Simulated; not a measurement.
# Magnetic state of RbCo2Se2 from several starts

Does RbCo2Se2 prefer parallel or opposed moments?

Method: PBEsol with U = 3.5 eV on Co d; plane-wave spin-polarised DFT, collinear, PAW, self-consistent single point; PAW set soft_1.

Report form: the programs' logs are mostly left out.

In doubt: couplings from runs with rigid moments are approximate, which bears on exchange couplings and what follows from them.

## 1. Set-up

The structure is tetragonal, space group I4/mmm (No. 139). The conventional cell has a = 3.917 Å, b = 3.917 Å, c = 13.952 Å, α = 90.00°, β = 90.00°, γ = 90.00°. Nearest to Rb lie 8 Se at 3.52 Å and 4 Rb at 3.92 Å. Co has 4 Se at 2.36 Å nearest. Nearest to Se lie 4 Co at 2.36 Å and 4 Rb at 3.52 Å. Farther neighbours and most contacts between anions are not listed.

As a file:

```cif
data_structure
_symmetry_space_group_name_H-M 'I4/mmm'
_symmetry_Int_Tables_number 139
_cell_length_a 3.9174
_cell_length_b 3.9174
_cell_length_c 13.9522
_cell_angle_alpha 90.000
_cell_angle_beta 90.000
_cell_angle_gamma 90.000
_cell_volume 214.11
loop_
_atom_site_label
_atom_site_type_symbol
_atom_site_symmetry_multiplicity
_atom_site_Wyckoff_symbol
_atom_site_fract_x
_atom_site_fract_y
_atom_site_fract_z
_atom_site_occupancy
Rb1 Rb 2 a 0.00000 0.00000 0.00000 1
Co1 Co 4 d 0.00000 0.50000 0.25000 1
Se1 Se 4 e 0.00000 0.00000 0.34408 1
```

## 2. Start 1: ferro ++

The first start has every moment pointing the same way.

File input.yaml:

```yaml
crystal:
  lattice:
    - [-1.958715, 1.958715, 6.976112]
    - [1.958715, -1.958715, 6.976112]
    - [1.958715, 1.958715, -6.976112]
  atoms:
    - { symbol: Rb, position: [0.0, 0.0, 0.0] }
    - { symbol: Co, position: [0.75, 0.25, 0.5], spin: 3.0 }
    - { symbol: Co, position: [0.25, 0.75, 0.5], spin: 3.0 }
    - { symbol: Se, position: [0.344085, 0.344085, 0.0] }
    - { symbol: Se, position: [0.655915, 0.655915, 0.0] }
magnetization:
  spin_polarized: true
kpoints:
  mp_grid: { grid: [10, 10, 10] }
hamiltonian:
  xc: pbesol
  hubbard:
    sites: [{ species: Co, l: d, u_eff: 3.5 }]
    projectors: ortho-atomic
  pseudopotentials: { kind: paw, paw: { folder: soft_1 }, xc_functional: pbe }
scf:
  occupations: { method: fermi_dirac, width: 0.05 }
checkpoint:
  write: ground.run
  compress: false
  write_wavefunctions: false
  write_every: 100000
```

Launch:

```sh
$ dft run input.yaml --threads 4 --pin off --max-ram 8192MiB --backend cpu --events-out ev --progress --plain --runs-dir out
```

It took 4.7 min on 4 threads of Intel Xeon 6975P-C (Granite Rapids), shared host; peak memory 3.9 GiB.

Site moment by atom:

```
atom  site moment (μB)
 Rb1              0.02
 Co2              2.10
 Co3              2.05
 Se4              0.11
 Se5              0.11
```

The run ends ferromagnetic, with moments up to 2.10 μB.

## 3. Start 2: antiferro +−

Now an order with opposed moments, at the same cutoff and smearing.

The shells start from the occupation matrices of the lowest run so far, in the hope that the orders share one orbital state.

File input.yaml:

```yaml
crystal:
  lattice:
    - [-1.958715, 1.958715, 6.976112]
    - [1.958715, -1.958715, 6.976112]
    - [1.958715, 1.958715, -6.976112]
  atoms:
    - { symbol: Rb, position: [0.0, 0.0, 0.0] }
    - { symbol: Co, position: [0.75, 0.25, 0.5], spin: 3.0 }
    - { symbol: Co, position: [0.25, 0.75, 0.5], spin: -3.0 }
    - { symbol: Se, position: [0.344085, 0.344085, 0.0] }
    - { symbol: Se, position: [0.655915, 0.655915, 0.0] }
magnetization:
  spin_polarized: true
kpoints:
  mp_grid: { grid: [10, 10, 10] }
hamiltonian:
  xc: pbesol
  hubbard:
    occupation_matrices:
      a1_more:
        matrix:
          - [0.9886, 0.0, 0.0, 0.0, 0.0]
          - [0.0, 0.9806, 0.0, 0.0, 0.0]
          - [0.0, 0.0, 0.9806, 0.0, 0.0]
          - [0.0, 0.0, 0.0, 0.9784, 0.0]
          - [0.0, 0.0, 0.0, 0.0, 0.9927]
      a1_less:
        matrix:
          - [0.9316, 0.0, 0.0, 0.0, 0.0]
          - [0.0, 0.3892, 0.0, 0.0, 0.0]
          - [0.0, 0.0, 0.3892, 0.0, 0.0]
          - [0.0, 0.0, 0.0, 0.9261, 0.0]
          - [0.0, 0.0, 0.0, 0.0, 0.1827]
      a2_more:
        matrix:
          - [0.9884, 0.0, 0.0, 0.0, 0.0]
          - [0.0, 0.982, 0.0, 0.0, 0.0]
          - [0.0, 0.0, 0.982, 0.0, 0.0]
          - [0.0, 0.0, 0.0, 0.9751, 0.0]
          - [0.0, 0.0, 0.0, 0.0, 0.9877]
      a2_less:
        matrix:
          - [0.9482, 0.0, 0.0, 0.0, 0.0]
          - [0.0, 0.1827, 0.0, 0.0, 0.0]
          - [0.0, 0.0, 0.1827, 0.0, 0.0]
          - [0.0, 0.0, 0.0, 0.8326, 0.0]
          - [0.0, 0.0, 0.0, 0.0, 0.7186]
    sites:
      - { site: 1, l: d, u_eff: 3.5, starting_ns: [{ spin: up, occupation_matrix: a1_more }, { spin: down, occupation_matrix: a1_less }] }
      - { site: 2, l: d, u_eff: 3.5, starting_ns: [{ spin: up, occupation_matrix: a2_less }, { spin: down, occupation_matrix: a2_more }] }
    projectors: ortho-atomic
  pseudopotentials: { kind: paw, paw: { folder: soft_1 }, xc_functional: pbe }
scf:
  occupations: { method: fermi_dirac, width: 0.05 }
  lower_state_search: "off"
checkpoint:
  write: ground.run
  compress: false
  write_wavefunctions: false
  write_every: 100000
output:
  write_density: true
  write_potential: true
  elf: true
  volumetric_format: npy
```

Wall time 53 s (4 threads); peak memory 1.2 GiB; 3.2 min of CPU time.

Site moment by atom:

```csv
atom,site moment (μB)
Rb1,0.00
Co2,2.04
Co3,-1.57
Se4,0.04
Se5,0.04
```

The run ends ferrimagnetic, with moments up to 2.04 μB, 18.3 meV an atom above the first run in free energy.

Spin density in the ac plane of the conventional cell at fractional y = 0.000, with atoms of Rb and Co and Se within 0.2 Å of it.

Values in e/Å³, 24 rows by 14 columns, each cell a mean:
```
 0.0  0.0  0.0  0.0  0.0  0.0  0.0  0.0  0.0  0.0  0.0  0.0  0.0  0.0
 0.0  0.0  0.0  0.0  0.0  0.0  0.0  0.0  0.0  0.0  0.0  0.0  0.0  0.0
 0.0  0.0  0.0  0.0  0.0  0.0  0.0  0.0  0.0  0.0  0.0  0.0  0.0  0.0
 0.0  0.0  0.0  0.0  0.0  0.0  0.0  0.0  0.0  0.0  0.0  0.0  0.0  0.0
 0.0  0.0  0.0  0.0  0.0  0.1  0.1  0.1  0.1  0.1  0.0  0.0  0.0  0.0
 0.0  0.0  0.0  0.0  0.0  0.6  2.8  4.1  1.8  0.2  0.0  0.0  0.0  0.0
 0.0  0.0  0.0  0.0  0.0  0.5  1.7  2.3  1.1  0.2  0.0  0.0  0.0  0.0
 0.0  0.0  0.0  0.0  0.0  0.0  0.0  0.0  0.0  0.0  0.0  0.0  0.0  0.0
 0.0  0.0  0.0  0.0  0.0  0.0  0.0  0.0  0.0  0.0  0.0  0.0  0.0  0.0
 0.0  0.0  0.0  0.0  0.0  0.0  0.0  0.0  0.0  0.0  0.0  0.0  0.0  0.0
 0.0  0.0  0.0  0.0  0.0  0.0  0.0  0.0  0.0  0.0  0.0  0.0  0.0  0.0
 0.0  0.0  0.0  0.0  0.0  0.0  0.0  0.0  0.0  0.0  0.0  0.0  0.0  0.0
 0.0  0.0  0.0  0.0  0.0  0.0  0.0  0.0  0.0  0.0  0.0  0.0  0.0  0.0
 0.0  0.0  0.0  0.0  0.0  0.0  0.0  0.0  0.0  0.0  0.0  0.0  0.0  0.0
 0.0  0.0  0.0  0.0  0.0  0.0  0.0  0.0  0.0  0.0  0.0  0.0  0.0  0.0
 0.0  0.0  0.0  0.0  0.0  0.0  0.0  0.0  0.0  0.0  0.0  0.0  0.0  0.0
 0.0  0.0  0.0  0.0  0.0 -0.1 -0.1 -0.1 -0.1 -0.1  0.0  0.0  0.0  0.0
 0.0  0.0  0.0  0.0 -0.1 -0.5 -2.3 -3.4 -1.4 -0.2  0.0  0.0  0.0  0.0
 0.0  0.0  0.0  0.0 -0.1 -0.5 -1.5 -2.0 -1.0 -0.3 -0.1  0.0  0.0  0.0
 0.0  0.0  0.0  0.0  0.0 -0.1  0.0  0.0 -0.1 -0.1  0.0  0.0  0.0  0.0
 0.0  0.0  0.0  0.0  0.0  0.0  0.0  0.0  0.0  0.0  0.0  0.0  0.0  0.0
 0.0  0.0  0.0  0.0  0.0  0.0  0.0  0.0  0.0  0.0  0.0  0.0  0.0  0.0
 0.0  0.0  0.0  0.0  0.0  0.0  0.0  0.0  0.0  0.0  0.0  0.0  0.0  0.0
 0.0  0.0  0.0  0.0  0.0  0.0  0.0  0.0  0.0  0.0  0.0  0.0  0.0  0.0
```
Columns run along a (3.9 Å), rows up along c (14.0 Å), edges of the conventional cell, whose origin can differ from the input's. Atoms in or near the plane, at fractional coordinates: Rb at (0.00, 0.00), Co at (0.50, 0.75), Co at (0.50, 0.25), Se at (0.00, 0.34), Se at (0.00, 0.66).

Valence density in the ac plane of the conventional cell at fractional y = 0.000, with atoms of Rb and Co and Se within 0.2 Å of it. It is the smooth field of the valence electrons, not physical close to the nuclei.

Ten steps, logarithmic in the rise over the least value, from '_' (0 e/Å³) to '@' (42 e/Å³), each cell a mean:
```
------::____________..::----
::::..________________....::
____________________________
____________________________
________..::----::..________
______..::++%%@@##==..______
::......::++##%%**--......::
%%**--::....::::......::==##
@@##--....__________..::++%%
--::....______________..::::
____________________________
____________________________
____________________________
....______________________..
==--::..____________....::==
@@##==::..__________..::++@@
**==::....::----::....::--++
........::++%%@@##==::......
________::++##%%**--..______
__________....::..__________
____________________________
____________________________
::::::..______________..::::
------::____________..::----
```
Columns run along a (3.9 Å), rows up along c (14.0 Å), edges of the conventional cell, whose origin can differ from the input's. Atoms in or near the plane, at fractional coordinates: Rb at (0.00, 0.00), Co at (0.50, 0.75), Co at (0.50, 0.25), Se at (0.00, 0.34), Se at (0.00, 0.66).

ELF in the ac plane of the conventional cell at fractional y = 0.000, with atoms of Rb and Co and Se within 0.2 Å of it. It is the smooth field of the valence electrons, not physical close to the nuclei.

Ten even steps from '0' (0.01) to '9' (0.85), each cell a mean:
```
58995100037996
98741000002578
11000000000011
00011122111000
01111233221110
32223467532222
67642356433567
35875223236874
35887421258874
99986310147999
88752000013678
22100000000112
43210000000233
99863100024789
88986311247998
24787422258863
56873234225776
66532467532456
22212356421122
00111123211100
00001111110000
33100000000123
99862000014799
36996200048984
```
Columns run along a (3.9 Å), rows up along c (14.0 Å), edges of the conventional cell, whose origin can differ from the input's. Atoms in or near the plane, at fractional coordinates: Rb at (0.00, 0.00), Co at (0.50, 0.75), Co at (0.50, 0.25), Se at (0.00, 0.34), Se at (0.00, 0.66).

## 4. Start 3: antiferro q=(0,0,1/2) +−+−

Wavevectors q are in fractions of the reciprocal vectors of the first cell as typed.

The shells start from the occupation matrices of the lowest run so far, in the hope that the orders share one orbital state.

The cell is doubled to 10 atoms to hold this order.

input.yaml, as its differences from that of step 3:

```diff
@@ -4,9 +4,14 @@
     - [1.958715, -1.958715, 6.976112]
-    - [1.958715, 1.958715, -6.976112]
+    - [3.91743, 3.91743, -13.952224]
   atoms:
     - { symbol: Rb, position: [0.0, 0.0, 0.0] }
-    - { symbol: Co, position: [0.75, 0.25, 0.5], spin: 3.0 }
-    - { symbol: Co, position: [0.25, 0.75, 0.5], spin: -3.0 }
+    - { symbol: Rb, position: [0.0, 0.0, 0.5] }
+    - { symbol: Co, position: [0.75, 0.25, 0.25], spin: 3.0 }
+    - { symbol: Co, position: [0.75, 0.25, 0.75], spin: -3.0 }
+    - { symbol: Co, position: [0.25, 0.75, 0.25], spin: 3.0 }
+    - { symbol: Co, position: [0.25, 0.75, 0.75], spin: -3.0 }
     - { symbol: Se, position: [0.344085, 0.344085, 0.0] }
+    - { symbol: Se, position: [0.344085, 0.344085, 0.5] }
     - { symbol: Se, position: [0.655915, 0.655915, 0.0] }
+    - { symbol: Se, position: [0.655915, 0.655915, 0.5] }
 magnetization:
@@ -14,3 +19,3 @@
 kpoints:
-  mp_grid: { grid: [10, 10, 10] }
+  mp_grid: { grid: [10, 10, 5] }
 hamiltonian:
@@ -48,4 +53,6 @@
     sites:
-      - { site: 1, l: d, u_eff: 3.5, starting_ns: [{ spin: up, occupation_matrix: a1_more }, { spin: down, occupation_matrix: a1_less }] }
-      - { site: 2, l: d, u_eff: 3.5, starting_ns: [{ spin: up, occupation_matrix: a2_less }, { spin: down, occupation_matrix: a2_more }] }
+      - { site: 2, l: d, u_eff: 3.5, starting_ns: [{ spin: up, occupation_matrix: a1_more }, { spin: down, occupation_matrix: a1_less }] }
+      - { site: 3, l: d, u_eff: 3.5, starting_ns: [{ spin: up, occupation_matrix: a1_less }, { spin: down, occupation_matrix: a1_more }] }
+      - { site: 4, l: d, u_eff: 3.5, starting_ns: [{ spin: up, occupation_matrix: a2_more }, { spin: down, occupation_matrix: a2_less }] }
+      - { site: 5, l: d, u_eff: 3.5, starting_ns: [{ spin: up, occupation_matrix: a2_less }, { spin: down, occupation_matrix: a2_more }] }
     projectors: ortho-atomic
@@ -60,6 +67 @@
   write_every: 100000
-output:
-  write_density: true
-  write_potential: true
-  elf: true
-  volumetric_format: npy
```

Wall time 5 min (4 threads); peak memory 4.6 GiB.

Residual by cycle:

cycle, log10 residual and a bar from the least value:
```
        1        1.9 ##############################
        8       -1.2 ##########
       14       -2.7 
       21       -2.5 ##
       27       -1.8 ######
       34       -2.6 #
       40       -1.0 ############
       47       -1.5 ########
       53       -1.2 ##########
       60       -2.0 #####
       66       -1.6 #######
       73       -1.3 #########
```

The run was cut off at its time limit.

After 73 cycles the residual stands at 0.049.

## 5. Order 4, typed as antiferro q=(0,1/2,0) +−+−

A self-consistent run from these starting moments shows which magnetic state they lead to.

To compare like with like, the orbital state of the lowest run so far is carried over.

This order needs a doubled cell of 10 atoms.

input.yaml, the sections that differ from step 4:

```yaml
crystal:
  lattice:
    - [-1.958715, 1.958715, 6.976112]
    - [3.91743, -3.91743, 13.952224]
    - [1.958715, 1.958715, -6.976112]
  atoms:
    - { symbol: Rb, position: [0.0, 0.0, 0.0] }
    - { symbol: Rb, position: [0.0, 0.5, 0.0] }
    - { symbol: Co, position: [0.75, 0.125, 0.5], spin: 3.0 }
    - { symbol: Co, position: [0.75, 0.625, 0.5], spin: -3.0 }
    - { symbol: Co, position: [0.25, 0.375, 0.5], spin: 3.0 }
    - { symbol: Co, position: [0.25, 0.875, 0.5], spin: -3.0 }
    - { symbol: Se, position: [0.344085, 0.1720425, 0.0] }
    - { symbol: Se, position: [0.344085, 0.6720425, 0.0] }
    - { symbol: Se, position: [0.655915, 0.3279575, 0.0] }
    - { symbol: Se, position: [0.655915, 0.8279575, 0.0] }
kpoints:
  mp_grid: { grid: [10, 5, 10] }
# magnetization, hamiltonian, scf, checkpoint: as in step 4
```

It took 3.2 min on 4 threads; peak memory 3.9 GiB.

The program warns that the typed orbital occupations were not kept in this run.

The run ends antiferromagnetic, with moments up to 2.09 μB, 29.6 meV an atom below the first run in free energy.

## 6. Start 5: ferro ++

The same order again, its shells started from the orbital state of the lowest run.

File input.yaml:

```yaml
crystal:
  lattice:
    - [-1.958715, 1.958715, 6.976112]
    - [1.958715, -1.958715, 6.976112]
    - [1.958715, 1.958715, -6.976112]
  atoms:
    - { symbol: Rb, position: [0.0, 0.0, 0.0] }
    - { symbol: Co, position: [0.75, 0.25, 0.5], spin: 3.0 }
    - { symbol: Co, position: [0.25, 0.75, 0.5], spin: 3.0 }
    - { symbol: Se, position: [0.344085, 0.344085, 0.0] }
    - { symbol: Se, position: [0.655915, 0.655915, 0.0] }
magnetization:
  spin_polarized: true
kpoints:
  mp_grid: { grid: [10, 10, 10] }
hamiltonian:
  xc: pbesol
  hubbard:
    occupation_matrices:
      a1_more:
        matrix:
          - [0.9834, 0.0047, 0.0, 0.0022, 0.0]
          - [0.0047, 0.9764, 0.0, -0.0024, 0.0]
          - [0.0, 0.0, 0.9824, 0.0, 0.0031]
          - [0.0022, -0.0024, 0.0, 0.9783, 0.0]
          - [0.0, 0.0, 0.0031, 0.0, 0.9877]
      a1_less:
        matrix:
          - [0.9308, -0.1412, 0.0, 0.0398, 0.0]
          - [-0.1412, 0.442, 0.0, 0.1521, 0.0]
          - [0.0, 0.0, 0.2578, 0.0, 0.0657]
          - [0.0398, 0.1521, 0.0, 0.9167, 0.0]
          - [0.0, 0.0, 0.0657, 0.0, 0.2386]
      a2_more:
        matrix:
          - [0.9751, 0.0074, 0.0, -0.0011, 0.0]
          - [0.0074, 0.9673, 0.0, 0.0109, 0.0]
          - [0.0, 0.0, 0.9756, 0.0, 0.0048]
          - [-0.0011, 0.0109, 0.0, 0.9634, 0.0]
          - [0.0, 0.0, 0.0048, 0.0, 0.9742]
      a2_less:
        matrix:
          - [0.9104, 0.0956, 0.0, 0.1048, 0.0]
          - [0.0956, 0.4669, 0.0, -0.3669, 0.0]
          - [0.0, 0.0, 0.3015, 0.0, 0.2987]
          - [0.1048, -0.3669, 0.0, 0.6328, 0.0]
          - [0.0, 0.0, 0.2987, 0.0, 0.6605]
    sites:
      - { site: 1, l: d, u_eff: 3.5, starting_ns: [{ spin: up, occupation_matrix: a1_more }, { spin: down, occupation_matrix: a1_less }] }
      - { site: 2, l: d, u_eff: 3.5, starting_ns: [{ spin: up, occupation_matrix: a2_more }, { spin: down, occupation_matrix: a2_less }] }
    projectors: ortho-atomic
  pseudopotentials: { kind: paw, paw: { folder: soft_1 }, xc_functional: pbe }
scf:
  occupations: { method: fermi_dirac, width: 0.05 }
  lower_state_search: "off"
checkpoint:
  write: ground.run
  compress: false
  write_wavefunctions: false
  write_every: 100000
```

The job ended after 2.6 min (4 threads; peak memory 2.3 GiB; 9.9 min of CPU time).

The run ends ferromagnetic, with moments up to 2.05 μB, 7.09 meV an atom below the first run in free energy.

It lies 7.09 meV an atom below the earlier run of this order.

For the largest site moment, step 2 gave 2.10 μB; this run, with lower state search off and start orbitals matrices of the lowest run, gives 2.05 μB (-3 %).

## 7. Run 6 (antiferro +−)

An open shell under U can end in several orbital states, so this order is run again from the occupation matrices of the lowest run so far.

input.yaml, as its differences from that of step 6:

```diff
@@ -8,3 +8,3 @@
     - { symbol: Co, position: [0.75, 0.25, 0.5], spin: 3.0 }
-    - { symbol: Co, position: [0.25, 0.75, 0.5], spin: 3.0 }
+    - { symbol: Co, position: [0.25, 0.75, 0.5], spin: -3.0 }
     - { symbol: Se, position: [0.344085, 0.344085, 0.0] }
@@ -49,3 +49,3 @@
       - { site: 1, l: d, u_eff: 3.5, starting_ns: [{ spin: up, occupation_matrix: a1_more }, { spin: down, occupation_matrix: a1_less }] }
-      - { site: 2, l: d, u_eff: 3.5, starting_ns: [{ spin: up, occupation_matrix: a2_more }, { spin: down, occupation_matrix: a2_less }] }
+      - { site: 2, l: d, u_eff: 3.5, starting_ns: [{ spin: up, occupation_matrix: a2_less }, { spin: down, occupation_matrix: a2_more }] }
     projectors: ortho-atomic
```

The job ended after 3.9 min (4 threads; peak memory 2.4 GiB; 14 min of CPU time).

The program warns that the typed orbital occupations were not kept in this run.

The run ends ferrimagnetic, with moments up to 1.97 μB, 18.8 meV an atom below the first run in free energy.

It lies 37.1 meV an atom below the earlier run of this order.

Between step 3 and this run (start orbitals matrices of the lowest run) the value for the largest site moment moves from 2.04 μB to 1.97 μB (-4 %).

## 8. Energies of the orders

Lowest of the starts tried; no proof of the ground state. Ranking, by row:

| typed order | final state | order kept | energy over the lowest (meV an atom) | energy (meV a magnetic atom) | largest moment (μB) | net moment (μB a cell) | atoms |
| --- | --- | --- | --- | --- | --- | --- | --- |
| antiferro q=(0,1/2,0) +-+- | antiferromagnetic | yes | 0 | 0 | 2.086 | 0 | 10 |
| antiferro +- | ferrimagnetic | yes | 10.77 | 26.93 | 1.965 | 0.284 | 5 |
| ferro ++ | ferromagnetic | yes | 22.49 | 56.23 | 2.049 | 4.631 | 5 |

## 9. Check by the couplings

Couplings from a run on the lowest state (rigid moments), the nearest shells, then any above a tenth of the largest J:

| pair | distance (Å) | mean J (meV) | range within the shell (meV) |
| --- | --- | --- | --- |
| Co–Co | 2.77 | 1.56 | 33 |
| Co–Co | 3.92 | -7.53 | 15 |
| Co–Co | 5.54 | 0.342 | 0.022 |
| Co–Co | 6.19 | -0.124 | 1.7 |
| Co–Co | 6.98 | -0.135 | 0.13 |
| Co–Co | 7.51 | -0.0160 | 0.16 |
| Co–Co | 7.83 | 0.295 | 1.1 |
| Co–Co | 8.00 | -0.00730 | 0.12 |

With E = −Σ J e·e over ordered pairs, summed pair by pair out to 10.49 Å, the orders cost (meV a magnetic atom):

| typed order | self-consistent | from the couplings |
| --- | --- | --- |
| antiferro q=(0,1/2,0) +-+- | 0.0 | 0.0 |
| antiferro +- | 26.9 | 89.9 |
| ferro ++ | 56.2 | 80.3 |

## 10. What came out

| Item | Value |
| --- | --- |
| lowest state found | antiferromagnetic (typed antiferro q=(0,1/2,0) +−+−) |
| largest site moment in that state | 2.09 μB |
| net moment a cell in that state | 0 μB |
| next state | ferrimagnetic, 26.9 meV a magnetic atom higher |

Of the runs that finished, the antiferromagnetic state from the start «antiferro q=(0,1/2,0) +−+−» lies lowest, with moments up to 2.09 μB, 27 meV a magnetic atom below the next, a ferrimagnetic state. A coupling run on the lowest state with moments reads a negative rotation (-16 meV a cell at q = (0.10, -0.40, 0.20) of its cell, a point of a coarse mesh), so another order, collinear or not, may lie lower; for orders in the ranking the self-consistent energies outweigh this reading. Some runs did not keep the orbital occupations they were started from; how far that moves their energies was not tested. The couplings rank the orders otherwise than the self-consistent runs; why was not tested. Not in the ranking, since the run did not finish: «antiferro q=(0,0,1/2) +−+−».

Caveats: Only free energies at a smearing of 0.05 eV are compared; with states at the Fermi level the differences shift at zero width. Only 3 distinct end states were reached, which is no proof of the ground state: further patterns and wavevectors are not in the ranking. The cell is a computed entry of a database, at its computed volume; whether it is the phase that this substance takes at low temperature was not checked, so the results belong to this structure alone. The program's own search for lower states was off in the run that this rests on.

[Logs and program files are shortened in this print: banners, set-up blocks, solver, clock and traceback lines can be left out without a mark of their own.]

[Logs are printed without paths, hosts, clocks, repeated set-up lines and the standing remarks that a program may print on its own settings, such as how far it seeks lower states.]

[Hosts, paths, dates, database ids (printed as entryN), source tags and the programs' standing remarks are cut or masked in the printed files.]

[Where a cell is said to come from a database of computed structures, the database is the Materials Project.]
